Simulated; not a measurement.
# Charge state +1 of V_K in KBr (Fm-3m), part 2 of 2

One charge state (+1) of a vacancy in KBr (Fm-3m), run in a cell of 54 host atoms with 1 K taken out.

Plane-wave PAW DFT, PBEsol; relaxation and single points of a defect supercell at fixed charge in a uniform background.

So far: Set-up; Geometry, PBEsol.

### 3. Single point on the relaxed structure

Level of this step: plane-wave PAW DFT, PBEsol; single point of a charged defect supercell on the structure relaxed with PBEsol; PAW set soft_1.

The relaxed structure is kept and the sampling changed to a 2×2×2 shifted mesh. This run also reports how far each state near the gap is spread.

The sampling is now a 2×2×2 shifted mesh.

File qp1.point/input.yaml:

```yaml
crystal:
  checkpoint: "../qp1.relax_smeared.run"
  host: checkpoint
total_charge: 1
basis:
  ecutwfc: 420
  xc_grid: 2
hamiltonian:
  xc: pbesol
  pseudopotentials: { kind: paw, paw: { folder: soft_1 }, xc_functional: pbe }
kpoints:
  mp_grid: { grid: [2, 2, 2], shift: [0.5, 0.5, 0.5] }
scf:
  occupations: { method: fermi_dirac, width: 0.01 }
  max_iter: 80
output:
  forces: true
  eigenvalues: true
  charged_corrections:
    epsilon: 2.62
    static_epsilon: 5.31
    defect_position: [0.666667, 0.666667, 0.333333]
  eigenstates: { localisation: true }
  populations: true
  band_densities: [{ bands: [v1, v1] }, { bands: [c1, c1] }]
  write_density: true
  write_potential: true
  volumetric_format: npy
checkpoint:
  read: "../qp1.relax_smeared.run"
  write: "../qp1.point.run"
  compress: false
  write_wavefunctions: false
  write_every: 100000
```

Launch:

```sh
> dft run input.yaml --threads 8 --pin off --max-ram 15073MiB --backend cpu --events-out ev --progress --plain --runs-dir out
```

Numbers of over 12 decimals in the logs are rounded to 6 here.

The program printed:

```text
[...]
crystal.checkpoint: the structure is that of <dir>, a `relax` run, at its step 5: its result, under pbesol at a charge of 1 e; 53 atoms read, 0 with a starting moment; crystal.structure_sha256 for this input is
[...]
Crystal: 53 atoms, lattice volume = 1896.768 Å³
Basis set: ecut = 420 eV, 37117 PW (Γ), exchange–correlation on 192×192×192 points (8 copies of the dense FFT grid, shifted against one another)
Bands: 264, of which v1, the nominal top of the filled ones, is band 211 counted from 1 (210 counted from 0)
Symmetry: 1 space group operations
[...]
k-points: 4 of 8 (time reversal used)
[...]
Stability of the state it starts from, as read at its close in the unpolarized treatment: not read negative (Ritz values of 1 − χ₀K, real part plus size of imaginary part, from 1.0 to 1.1, by its mixing steps under no symmetry)
[...]
iter 1 solved again at ethr=1.19e-5 eV; its pass at ethr=3.10e-3 eV (dr2=5.04e-2 eV) is discarded
[...]
SCF iter  13: F=-113391.908700 eV  HF=-113391.908700 eV  |F-HF|=7.28e-9  |Δ(HF+E_count)|=   1.00e-8  Δρ=5.77e-7  dr2=1.11e-8  ethr=2.37e-11  ⟨swp⟩=20.2  Hψ=8939  notcnv=0
SCF 1 converged in 13 iterations: F = -113391.908700 eV  dr2 = 1.11e-8
[...]
SCF converged after 13 iterations
Free energy (F): -113391.908700 eV
[...]
Internal energy: -113391.884276 eV  (E = F + TS)
E sigma→0 (E₀):  -113391.896488 eV
Entropy (-TS):   -0.024424 eV (-0.461 meV/atom)
Fermi energy:    0.875667 eV
[...]
--- Forces (eV/Å), atoms counted from 1 ---
  atom   1  K     -0.00354255    -0.00324819     0.00029254
  atom   2  Br    -0.00099822    -0.00209305    -0.00167739
  [... 10 atoms left out ...]
  atom  13  K     -0.00461061     0.00081586     0.00474953
  [... 7 atoms left out ...]
  atom  21  K      0.00441268    -0.00509560     0.00053126
  [... 6 atoms left out ...]
  atom  28  Br    -0.00127631    -0.00192910     0.00545962
  [... 3 atoms left out ...]
  atom  32  Br    -0.00063692     0.00421538    -0.00065059
  [... 1 atom left out ...]
  atom  34  Br    -0.00528297     0.00119521     0.00154200
  atom  35  K      0.00438250    -0.00004325    -0.00495150
  [... 1 atom left out ...]
  atom  37  K      0.00109701    -0.00397871     0.00390284
  [... 6 atoms left out ...]
  atom  44  Br     0.00519184    -0.00113435    -0.00009167
  [... 1 atom left out ...]
  atom  46  Br     0.00044125    -0.00442108     0.00150663
  [... 3 atoms left out ...]
  atom  50  Br     0.00127865     0.00185949    -0.00509816
  [... 3 atoms left out ...]
  max |Σ_I F_I| component: 2.81e-6 eV/Å
--- Charged-cell corrections in eV (Makov–Payne, q = +1.000 e, ε = 2.620 of the electrons, 5.310 with the ions) ---
[...]
E_corr1          = +0.641193  (monopole, q²α_M/2εL)
  F Makov-Payne    = n/a  (the rows are of the electrons' constant alone; dft place-levels tells what screens the charge)
[...]
--- Band table (eV) ---
[...]
[... further k-points left out ...]
--- Löwdin populations: 53 sites ---
  site symbol       q [e]
     0      K      8.2817
     1     Br      7.6138
  [... 10 atoms left out ...]
    12      K      8.2741
  [... 7 atoms left out ...]
    20      K      8.2741
  [... 6 atoms left out ...]
    27     Br      7.5646
  [... 3 atoms left out ...]
    31     Br      7.5646
  [... 1 atom left out ...]
    33     Br      7.5647
    34      K      8.2741
  [... 1 atom left out ...]
    36      K      8.2741
  [... 6 atoms left out ...]
    43     Br      7.5647
  [... 1 atom left out ...]
    45     Br      7.5646
  [... 3 atoms left out ...]
    49     Br      7.5645
  [... 3 atoms left out ...]
  spilling = 0.003275 (of n_electrons = 422.000000)
--- Band densities, each state counted as filled ---
  window                                       electrons  max residual (eV)  cut levels
  bands: [v1, v1]                               2.000000             6.3e-8           4
  bands: [c1, c1]                               2.000000             6.3e-8           4
```

Wall time 93 s (8 threads of Arm Neoverse V2, shared host); peak memory 8.2 GiB.

Under PBEsol at a 2×2×2 shifted mesh the largest force component on this structure is 0.01 eV/Å.

States next to the filling edge at the first k-point, on the run's own zero (eigenstates.tsv). The participation number counts the atoms that a state is spread over, of 53; bands count from 0.

```csv
spin,band,energy (eV),occupation,participation,largest share on,share
both,204,0.724,2.00,22.7,Br40,0.06
both,205,0.743,2.00,17.9,Br50,0.12
both,206,0.743,2.00,18.0,Br46,0.11
both,207,0.832,1.98,24.0,Br32,0.07
both,208,0.833,1.97,8.8,Br44,0.19
both,209,0.833,1.97,8.8,Br32,0.20
both,210,0.908,0.07,24.9,Br34,0.08
both,211,0.908,0.07,24.9,Br32,0.08
both,212,5.569,0.00,52.7,K3,0.02
both,213,6.648,0.00,52.4,K5,0.02
both,214,7.022,0.00,49.5,Br6,0.03
```

Löwdin populations of the atoms near the centre, and their excess over far atoms of the same element, which can also hold differences between inequivalent host sites (the log counts sites from 0):

```csv
atom,distance from the centre (Å),electrons,excess
Br34,3.41,7.565,-0.051
Br32,3.41,7.565,-0.051
Br50,3.41,7.565,-0.051
Br28,3.42,7.565,-0.051
Br46,3.42,7.565,-0.051
Br44,3.42,7.565,-0.051
K21,4.57,8.274,-0.006
K37,4.58,8.274,-0.006
```

Electrostatic potential energy in the ac plane at fractional y = 0.667, through the centre, with atoms of K within 0.45 Å of it. With pseudopotentials it is smooth inside the atoms' cores, unlike the true potential.

Ten even steps from '0' (-40 eV) to '9' (8 eV), each cell a mean:
```
004799999985200378999998620037899999852
656899999998765678999999986568899999998
999999999999998899999999999989999999999
999999999999999999999999999999999999999
999999999999999999999999999999999999999
899999999988899999999998889999999998888
478999999864357899999986435789999998633
016899999862001589999986100268999998610
003789999985200278999998510037999999852
656789999998754578999999875457899999987
988999999999998889999999999889999999999
999999999999999999999999999999999999999
999999999999999999999999999999999999999
999999999988889999999999999999999998888
578999999864347899999999999999999998633
026899999862001589999999999999999998510
003799999986200278999999999999999999851
656899999999865678999999999999999999987
988999999999998899999999999999999999999
999999999999999999999999999999999999999
999999999999999999999999999999999999999
899999999888889999999988888999999998888
478999999863347899999986324789999998532
016899999861001689999986100158999998510
```
Columns run along a (13.9 Å; values clipped at the 3rd and 97th percentile), rows up along c (13.9 Å). Atoms in or near the plane, at fractional coordinates: K at (0.00, 0.00), K at (0.00, 0.33), K at (0.00, 0.67), K at (0.33, 0.00), K at (0.34, 0.33), K at (0.34, 0.66), K at (0.67, 0.00), K at (0.67, 0.66).

Valence density in the ac plane at fractional y = 0.667, through the centre, with atoms of K within 0.45 Å of it. It is the smooth field of the valence electrons, not physical close to the nuclei.

Ten steps, logarithmic in the rise over the least value, from '0' (0.0 e/Å³) to '9' (4.1 e/Å³), each cell a mean:
```
997420000136899852100013689985210001368
665421011112467642101111246664210111124
122110011110112221001111011221100111101
000000001110000010000111000000000011100
000111000011000011100011100001110001110
211111101133321011110123332101111012343
752100001357875210000136787521000013678
996310001268999631000136899863100013689
998520000136899852100013799985210001368
676421011112467652100001256764210111124
122210011110112221000000011222100111101
000100001110000000000000000000000011100
000111000111000000000000000000000001110
210111101233321000000000000000000012343
752100001367875310000000000000000014688
986310001258999631000000000000000013699
997420000136899852000000000000000001479
676421011112467642100000000000000000125
122210011110112221000000000000000000001
000100001110000010000000000000000000000
000111000111000011100011100000000001110
211111101234321011110123432100000012343
752100001367875210000136887531000014688
986310001268999631000136899963100013699
```
Columns run along a (13.9 Å), rows up along c (13.9 Å). Atoms in or near the plane, at fractional coordinates: K at (0.00, 0.00), K at (0.00, 0.33), K at (0.00, 0.67), K at (0.33, 0.00), K at (0.34, 0.33), K at (0.34, 0.66), K at (0.67, 0.00), K at (0.67, 0.66).

From the caveats of place-levels on the PBEsol run of this state at a 2×2×2 shifted mesh, each cut to its opening words:

- charge +1: it parts from the run at its places by a charge that spreads by about 5.3 Å along one vector (2 Å or more is wide), by its potential at epsilon 2.62, taken for [...]
- charge +1: a band-filling correction moves a carrier to the host's band edge, which changes its energy by -0.194 eV
- charge +1: its alignment with the host at atomic sites is doubtful: the cell is too small to show whether the defect's potential has decayed: take a larger one

### 4. What came out

```yaml
charge: +1
total_moment: none, the run has no spin polarisation
energy_gained_in_the_first_finished_relaxation_of_this_state_as_set_up: 0.18 eV, from the randomly displaced start
largest_displacement_from_the_ideal_sites: 0.14 Å
atoms_nearest_to_the_centre: Br 3.41, Br 3.41, Br 3.41, Br 3.42, Br 3.42, Br 3.42 Å
states_at_the_filling_edge: filled in part
```

In words: At charge +1 the cell relaxes by 0.18 eV from its start (a figure that depends in part on that start) in its first finished relaxation; after the last one (PBEsol) atoms stand up to 0.14 Å from the ideal sites. place-levels (PBEsol) holds charge +1 at 0 μB (lowest) and 2 μB (0.01 eV over the lowest), and puts (+1/0) at 0.00 eV (with band filling) above the valence top, with a gap of 4.34 eV. The energy fell by 0.176 eV from the randomly displaced start; against the sites as typed, Br28 ends farthest off, by 0.14 Å, once the mean shift is taken out. Against a neutral run at the same places, place-levels reads the difference in charge as wide (5.26 Å where it is widest against the cell, wide from 1.96 Å); the carrier so read can be that of either run. Under PBEsol at a 2×2×2 shifted mesh, some levels at the filling edge are filled in part, under a smearing of 0.01 eV. Under PBEsol at a 2×2×2 shifted mesh, the place-levels run that reads this state adds a band-filling term of -0.19 eV, which it does where it finds carriers beyond a band edge of the host. Fixed occupations did not converge here, and a width of 0.01 eV did. Keep in mind: PBEsol makes the gap too small and tends to spread out bound carriers.

[Logs are printed without paths, hosts, clocks, repeated set-up lines and the standing remarks that a program may print on its own settings, such as how far it seeks lower states.]

[Hosts, paths, dates, database ids (printed as entryN), source tags and the programs' standing remarks are cut or masked in the printed files.]

[A defect's name tells the site on which it was built; relaxed atoms can leave that site.]

[For some hosts the program warned that the k-mesh of the response run may be too coarse for force constants and the static dielectric constant; such warnings are not shown here.]
